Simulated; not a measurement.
Records of electronic-structure calculations.

```
SrVO3: optical spectrum from first principles
1.0
     3.84090    0.00000    0.00000
     0.00000    3.84090    0.00000
     0.00000    0.00000    3.84090
Sr V O
1 1 3
Direct
  0.50000 0.50000 0.50000
  0.00000 0.00000 0.00000
  0.00000 0.00000 0.50000
  0.00000 0.50000 0.00000
  0.50000 0.00000 0.00000
# method: DFT, PBE, plane-wave PAW, default files, scalar-relativistic, independent-particle optical response without local fields
# program: unnamed code
# settings: response mesh 6×6×6, line width 0.1 eV, cutoff 420 eV, Fermi-Dirac occupations, smearing width 0.05 eV, collinear spin, starting moments 0 2 0 0 0 μB
# cost: 1 run, 90 s in all on 4 threads of Intel Xeon at 2.50GHz (Skylake/Cascade Lake), shared host (the runs of this entry)
# notes: The run is spin-polarised, with a total moment of 0.47 μB a cell (absolute 0.50). The program’s warnings: optics band completion and optics on partly filled bands. The Fermi-Dirac width of 0.05 eV acts as an electron temperature of 580 K in the carriers’ term. The carriers’ part of the response depends strongly on the k-mesh. The magnetic state comes from one start and need not be the lowest.
# Drude plasma energy, first axis: 4.05 eV
# centre of weight of the strongest loss peak in the window, first axis: 1.6 eV
```

[Logs are printed without paths, hosts, clocks, repeated set-up lines and the standing remarks that a program may print on its own settings, such as how far it seeks lower states.]

[Hosts, paths, dates, database ids (printed as entryN), source tags and the programs' standing remarks are cut or masked in the printed files.]
